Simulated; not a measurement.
# PtS2 (model structure) sheet: optical absorption, part 2 of 2

Wanted: the polarisability per area and the absorbance of a PtS2 (model structure) sheet. The structure is a model built here, which may or may not match a known phase.

DFT, PBE, plane-wave PAW, default files, scalar-relativistic, independent-particle optical response without local fields.

So far. Step 3 (Ground state and bands): There is a gap, 1.77 eV on the path, so no carriers' term is needed.

## (4) Spectrum

With the density converged, the vertical transitions are summed over the zone.

This step: DFT, PBE, plane-wave PAW, default files, scalar-relativistic, independent-particle optical response without local fields.

input.yaml

```yaml
crystal:
  lattice:
    - [3.5751667523, -3.0e-09, 0.0]
    - [-1.7875833736, 3.0961852317, 0.0]
    - [0.0, 0.0, 17.46]
  atoms:
    - { symbol: Pt, position: [0.3333333333, 0.6666666667, 0.5] }
    - { symbol: S, position: [0.0, 0.0, 0.5703456435] }
    - { symbol: S, position: [0.6666666667, 0.3333333333, 0.4296543565] }
kpoints:
  mp_grid: { grid: [9, 9, 1] }
scf:
  occupations: { method: fixed }
hamiltonian:
  xc: pbe
  pseudopotentials: { kind: paw }
output:
  optics:
    e_range: [0, 20]
    de: 0.05
    sigma: 0.1
    nscf_kmesh: { grid: [15, 15, 1] }
    bands: { spectra_wanted_up_to: 20 }
```

Run with:

```console
$ dft run input.yaml --threads 4 --pin off --max-ram 8192MiB --backend cpu --events-out ev --progress --plain --runs-dir out
```

Numbers of over 12 decimals in the logs are rounded to 6 here.

The program printed:

```text
[...]
Crystal: 3 atoms, lattice volume = 193.271 Å³
Basis set: ecut = 420 eV, 3701 PW (Γ)
Bands: 19, of which v1, the nominal top of the filled ones, is band 15 counted from 1 (14 counted from 0)
Symmetry: 12 space group operations
[...]
k-points: 12 of 81
[...]
SCF iter   1: F=—  HF=-14328.251974 eV  |F-HF|=—  |Δ(HF+E_count)|=         —  Δρ=1.44e-3  dr2=2.86e-3  ethr=1.77e-3  ⟨swp⟩=5.7  Hψ=1125  notcnv=0  defer=24
[...]
SCF iter  10: F=-14328.252679 eV  HF=-14328.252679 eV  |F-HF|=1.27e-11  |Δ(HF+E_count)|=  1.82e-12  Δρ=2.32e-8  dr2=2.33e-12  ethr=1.00e-12  ⟨swp⟩=8.2  Hψ=994  notcnv=0
SCF 1 converged in 10 iterations: F = -14328.252679 eV  dr2 = 2.33e-12
[...]
output.optics: what the bands over the 75 summed would add to eps1, eps2 and the energy-loss function is held between a lower and an upper bound (7 Lanczos steps). eps1, eps2 and their loss function (loss_summed_bands) are given on every row as the summed bands alone make them. Along an axis, on a row where the two bounds hold the loss function to about 1 % of the greater of itself and 0.5 % of |1/eps|, its cell (loss_completed) is given, with the completed eps1 and eps2 that it is formed of (a cell that is left empty reads nan in the table and null in the record). The two bounds hold it so along every axis on all 401 rows up to 20.000 eV. [rest of the remark cut]
SCF converged after 10 iterations
Free energy (F): -14328.252679 eV
[...]
Internal energy: -14328.252679 eV  (E = F + TS)
E sigma→0 (E₀):  -14328.252679 eV
Fermi energy:    -1.730812 eV
[...]
--- Band table (eV; the first three rows and the last of 12) ---
  k-point 0: bands = [... 11 lower, -2.4634, -2.3452, -1.9729, -1.9729, 1.5074, 1.5074, 3.7029, 4.1307]
  k-point 1: bands = [... 11 lower, -3.0640, -2.1236, -1.9126, -1.7308, 0.8395, 1.3194, 4.0495, 4.4359]
  k-point 2: bands = [... 11 lower, -3.6190, -2.0101, -1.9420, -1.7987, 0.0815, 1.0905, 4.6562, 4.8450]
  k-point 11: bands = [... 11 lower, -4.1383, -3.9107, -2.4030, -2.4030, 0.4611, 0.4611, 5.1711, 7.2824]
```

Wall time 11 s (4 threads of Intel Xeon Platinum 8559C (Emerald Rapids), shared host); peak memory 1.1 GiB.

This step gave:

| Property | Result |
| --- | --- |
| static polarisability along x | 6.502 Å |
| onset (0.5 % absorbance, or the direct gap if higher) | 1.919 eV |
| strongest absorbance peak | 2.102 eV |
| peak absorbance | 19.06 % |
| least direct gap on the mesh | 1.919 eV |
| bands summed | 75 |
| spectra valid up to | 26.04 eV |
| program's estimate of the k-sum error in Im epsilon | 0.12 % |
| electrons in the f-sum | 21.07 |

The absorbance of the free sheet, E ∥ x or y has structure finer than the step of the table below, so its rows give means over 1 eV, whole bins alone (the curve runs from 0 to 20 eV). Peaks (eV: height): 2.1: 19.1, 3.0: 15.4, 5.6: 8.82, 7.1: 18.0, 12.2: 14.4, 14.1: 9.92.

The absorbance of the free sheet, E ∥ x or y by photon energy; means over each step:

| photon energy (eV) | absorbance of the free sheet, E ∥ x or y (%) |
| --- | --- |
| 1 | 0 |
| 2 | 9.71 |
| 3 | 13.0 |
| 4 | 9.71 |
| 5 | 4.94 |
| 6 | 7.77 |
| 7 | 15.3 |
| 8 | 9.53 |
| 9 | 5.55 |
| 10 | 6.47 |
| 11 | 9.31 |
| 12 | 13.2 |
| 13 | 10.3 |
| 14 | 8.37 |
| 15 | 6.38 |
| 16 | 4.94 |
| 17 | 3.80 |
| 18 | 3.32 |
| 19 | 2.55 |

The Im polarisability per area, E ∥ x or y has structure finer than the step of the table below, so its rows give means over 1 eV, whole bins alone (the curve runs from 0 to 20 eV). Peaks (eV: height): 2.1: 18.0, 7.1: 4.91.

The Im polarisability per area, E ∥ x or y by photon energy; means over each step:

```
photon energy (eV)  Im polarisability per area, E ∥ x or y (Å)
                 1                                           0
                 2                                        8.43
                 3                                        8.03
                 4                                        4.27
                 5                                        1.66
                 6                                        2.22
                 7                                        4.12
                 8                                        2.10
                 9                                        1.03
                10                                        1.09
                11                                        1.47
                12                                        2.00
                13                                        1.39
                14                                        1.03
                15                                       0.717
                16                                       0.513
                17                                       0.366
                18                                       0.300
                19                                       0.217
```

Table of Re polarisability per area, E ∥ x or y by photon energy:

```
photon energy (eV)  Re polarisability per area, E ∥ x or y (Å)
                 0                                        6.50
                 1                                        7.49
                 2                                        20.0
                 3                                       0.460
                 4                                       -1.23
                 5                                      -0.480
                 6                                        1.38
                 7                                     -0.0748
                 8                                       -1.80
                 9                                      -0.900
                10                                      -0.166
                11                                       0.164
                12                                      -0.348
                13                                       -1.02
                14                                      -0.807
                15                                       -1.07
                16                                      -0.952
                17                                      -0.757
                18                                      -0.627
                19                                      -0.576
                20                                      -0.485
```

## (5) Static response with local fields

Perturbation theory gives the static response with local fields and the functional's kernel, and it needs no empty bands.

This step: DFT, PBE, plane-wave PAW, default files, scalar-relativistic, static field response by perturbation theory with local fields.

input.yaml, the sections that differ from step 4:

```yaml
crystal:
  lattice:
    - [3.5751667523, -3.0e-09, 0.0]
    - [-1.7875833736, 3.0961852317, 0.0]
    - [0.0, 0.0, 17.46]
  atoms:
    - { symbol: Pt, position: [0.3333333333, 0.6666666667, 0.5] }
    - { symbol: S, position: [0.0, 0.0, 0.5703456435] }
    - { symbol: S, position: [0.6666666667, 0.3333333333, 0.4296543565] }
  periodic: [true, true, false]
dielectric: {}
# kpoints, scf, hamiltonian: as in step 4
# output: removed
```

The program printed:

```text
[...]
Warning: crystal.symmetry: narrowed to the stabiliser of the run's FFT grids — unitary ops 12 → 6. A dielectric: run reduces its k-points by its symmetry operations and, unless it solves one direction alone, fills in the field directions that it does not solve by them, which is exact only for operations that map its FFT grids onto themselves: under any other, a row that it fills in would bear another direction's share of the grids' error, or an atom's Born charges a like atom's. Excluded: 6 operations. The run can therefore solve more perturbations, solve them on more k-points, or both, and cost more. [rest of the remark cut]
[...]
Crystal: 3 atoms, lattice volume = 317.834 Å³
Basis set: ecut = 420 eV, 6137 PW (Γ), exchange–correlation on 48×48×384 points (8 copies of the dense FFT grid, shifted against one another)
Bands: 19, of which v1, the nominal top of the filled ones, is band 15 counted from 1 (14 counted from 0)
Symmetry: 12 space group operations
k-points: 25 of 81 (irreducible under 2 space group operations, time reversal used)
[...]
SCF iter   1: F=—  HF=-14328.250996 eV  |F-HF|=—  |Δ(HF+E_count)|=         —  Δρ=1.13e-3  dr2=3.39e-3  ethr=1.77e-3  ⟨swp⟩=7.9  Hψ=2984  notcnv=0  defer=50
[...]
SCF iter   9: F=-14328.252716 eV  HF=-14328.252716 eV  |F-HF|=2.51e-10  |Δ(HF+E_count)|=  7.28e-11  Δρ=5.58e-8  dr2=3.13e-12  ethr=1.00e-12  ⟨swp⟩=15.5  Hψ=3246  notcnv=0
SCF 1 converged in 9 iterations: F = -14328.252716 eV  dr2 = 3.13e-12
[...]
DFPT response loops at Γ: preconditioner auto → none (the input reference at scf.mixing.eps_inf says where Resta's filter doesn't serve); β = 0.50; Broyden in place of MSR1
── the response to a field inside a basis, on 10×10×1 k-points: an SCF that follows is theirs, and a resumed run solves both again ──
Bands: 16, of which v1, the nominal top of the filled ones, is band 15 counted from 1 (14 counted from 0)
k-points: 30 of 100 (irreducible under 2 space group operations, time reversal used)
[...]
Eigensolver: Dense (30 Hₖ)
SCF iter   1: F=—  HF=-14328.246404 eV  |F-HF|=—  |Δ(HF+E_count)|=         —  Δρ=1.14e-4  dr2=7.39e-6  ethr=1.00e-1
[...]
SCF iter   5: F=-14328.246407 eV  HF=-14328.246407 eV  |F-HF|=1.25e-8  |Δ(HF+E_count)|=   1.66e-8  Δρ=1.75e-6  dr2=1.59e-8  ethr=4.59e-10
SCF 1 converged in 5 iterations: F = -14328.246407 eV  dr2 = 1.59e-8
[...]
SCF converged after 9 iterations
Free energy (F): -14328.252716 eV
[...]
Internal energy: -14328.252716 eV  (E = F + TS)
E sigma→0 (E₀):  -14328.252716 eV
Fermi energy:    -6.400196 eV
[...]
--- Band table (eV; the first three rows and the last of 25) ---
  k-point 0: bands = [... 11 lower, -7.1328, -7.0146, -6.6423, -6.6423, -3.1620, -3.1620, -0.9551, -0.5652]
  k-point 1: bands = [... 11 lower, -7.7334, -6.7929, -6.5820, -6.4002, -3.8299, -3.3500, -0.6009, -0.2854]
  k-point 2: bands = [... 11 lower, -8.2884, -6.6795, -6.6113, -6.4681, -4.5879, -3.5789, -0.0118, 0.1936]
  k-point 24: bands = [... 11 lower, -8.3892, -7.8724, -7.4680, -6.4680, -4.4404, -3.8572, 0.3802, 1.0427]
--- Dielectric response (ions clamped): 3 representative field directions + reference, inside a basis on a mesh of 100 k-points (Σ response iterations 15) ---
  ε∞ (high-frequency dielectric tensor):
        3.593719     0.000000     0.000000
        0.000000     3.593719     0.000000
        0.000000     0.000000     1.153916
  α∞ (the layer's polarisability for a field applied outside it; Å, Gaussian; ε∞ is over the cell's 28.713 Å):
        5.926398     0.000000     0.000000
        0.000000     5.926398     0.000000
        0.000000     0.000000     0.351684
  Born effective charges Z* (e; rows j = field, columns β = displacement):
    site 0:
         2.59770    0.00000   -0.00000
         0.00000    2.59770    0.00000
         0.00000    0.00000   -0.00245
    site 1:
        -1.29885   -0.00000    0.00000
        -0.00000   -1.29885   -0.00000
         0.00000   -0.00000    0.00122
    site 2:
        -1.29885   -0.00000    0.00000
        -0.00000   -1.29885   -0.00000
        -0.00000   -0.00000    0.00122
  Z* charge neutrality: 8.056e-4 e pre-enforcement
  solved inside a basis spanned on kpoints, on 10×10×1 k-points, its susceptibility summed on 14×14×1: ε∞ is read to err by 1.1e-2, Z* by 1.9e-2 e (field_mesh: kpoints solves on kpoints); Z* is corrected for what the basis lacks
```

Wall time 20 s (4 threads); peak memory 1.2 GiB; 72 s of CPU time.

This step gave:

```
static polarisability along x : 5.926 Å
```

Polarisability per area with local fields (Å):

```
5.93 0.00 0.00
0.00 5.93 0.00
0.00 0.00 0.35
```

Diagonal elements. Born, by row:

| atom | Z*xx (e) | Z*yy (e) | Z*zz (e) |
| --- | --- | --- | --- |
| Pt1 | 2.598 | 2.598 | -0.002 |
| S2 | -1.299 | -1.299 | 0.001 |
| S3 | -1.299 | -1.299 | 0.001 |

The principal values of the polarisability per area with local fields are 0.35, 5.93 and 5.93 Å.

## (6) What came out

```json
{
  "gap on the path": "1.77 eV",
  "least direct gap on the path": "1.88 eV",
  "static polarisability along x": "6.50 Å",
  "onset (0.5 % absorbance, or the direct gap if higher)": "1.92 eV",
  "strongest absorbance peak": "2.10 eV",
  "peak absorbance": "19.1 %",
  "static polarisability along x (static response with local fields)": "5.93 Å"
}
```

What this shows: At this level (PBE, independent particles) the PtS2 sheet has a static in-plane polarisability of 6.50 Å (5.93 Å with local fields) and absorbs 17.6 % of green light at normal incidence. The gap is indirect (1.77 eV), so absorption without phonons can begin only at the direct gap of 1.88 eV. Lines 0.1 eV wide carry a tail of absorption under the direct gap, past the threshold already at 1.80 eV. In the base run the highest peak of the absorbance is 19.1 % of normally incident light, at 2.10 eV (E ∥ x, up to 20 eV). With local fields and the functional's kernel the static response is 5.93 against 6.50 for independent particles (-9 %). In the base spectrum excitons and phonon-assisted transitions are missing, and so are local fields; PBE gaps are as a rule too small, which pulls the onset down and the polarisability up. In the base run ε includes the program's bounded estimate of what the bands above those summed add. Spin-orbit coupling is left out although heavy atoms are present. In the base run the cell is 17.5 Å high, and the in-plane polarisability is (ε − 1) times that height over 4π; a run in another cell uses its own height.

[Logs are printed without paths, hosts, clocks, repeated set-up lines and the standing remarks that a program may print on its own settings, such as how far it seeks lower states.]

[Hosts, paths, dates, database ids (printed as entryN), source tags and the programs' standing remarks are cut or masked in the printed files.]
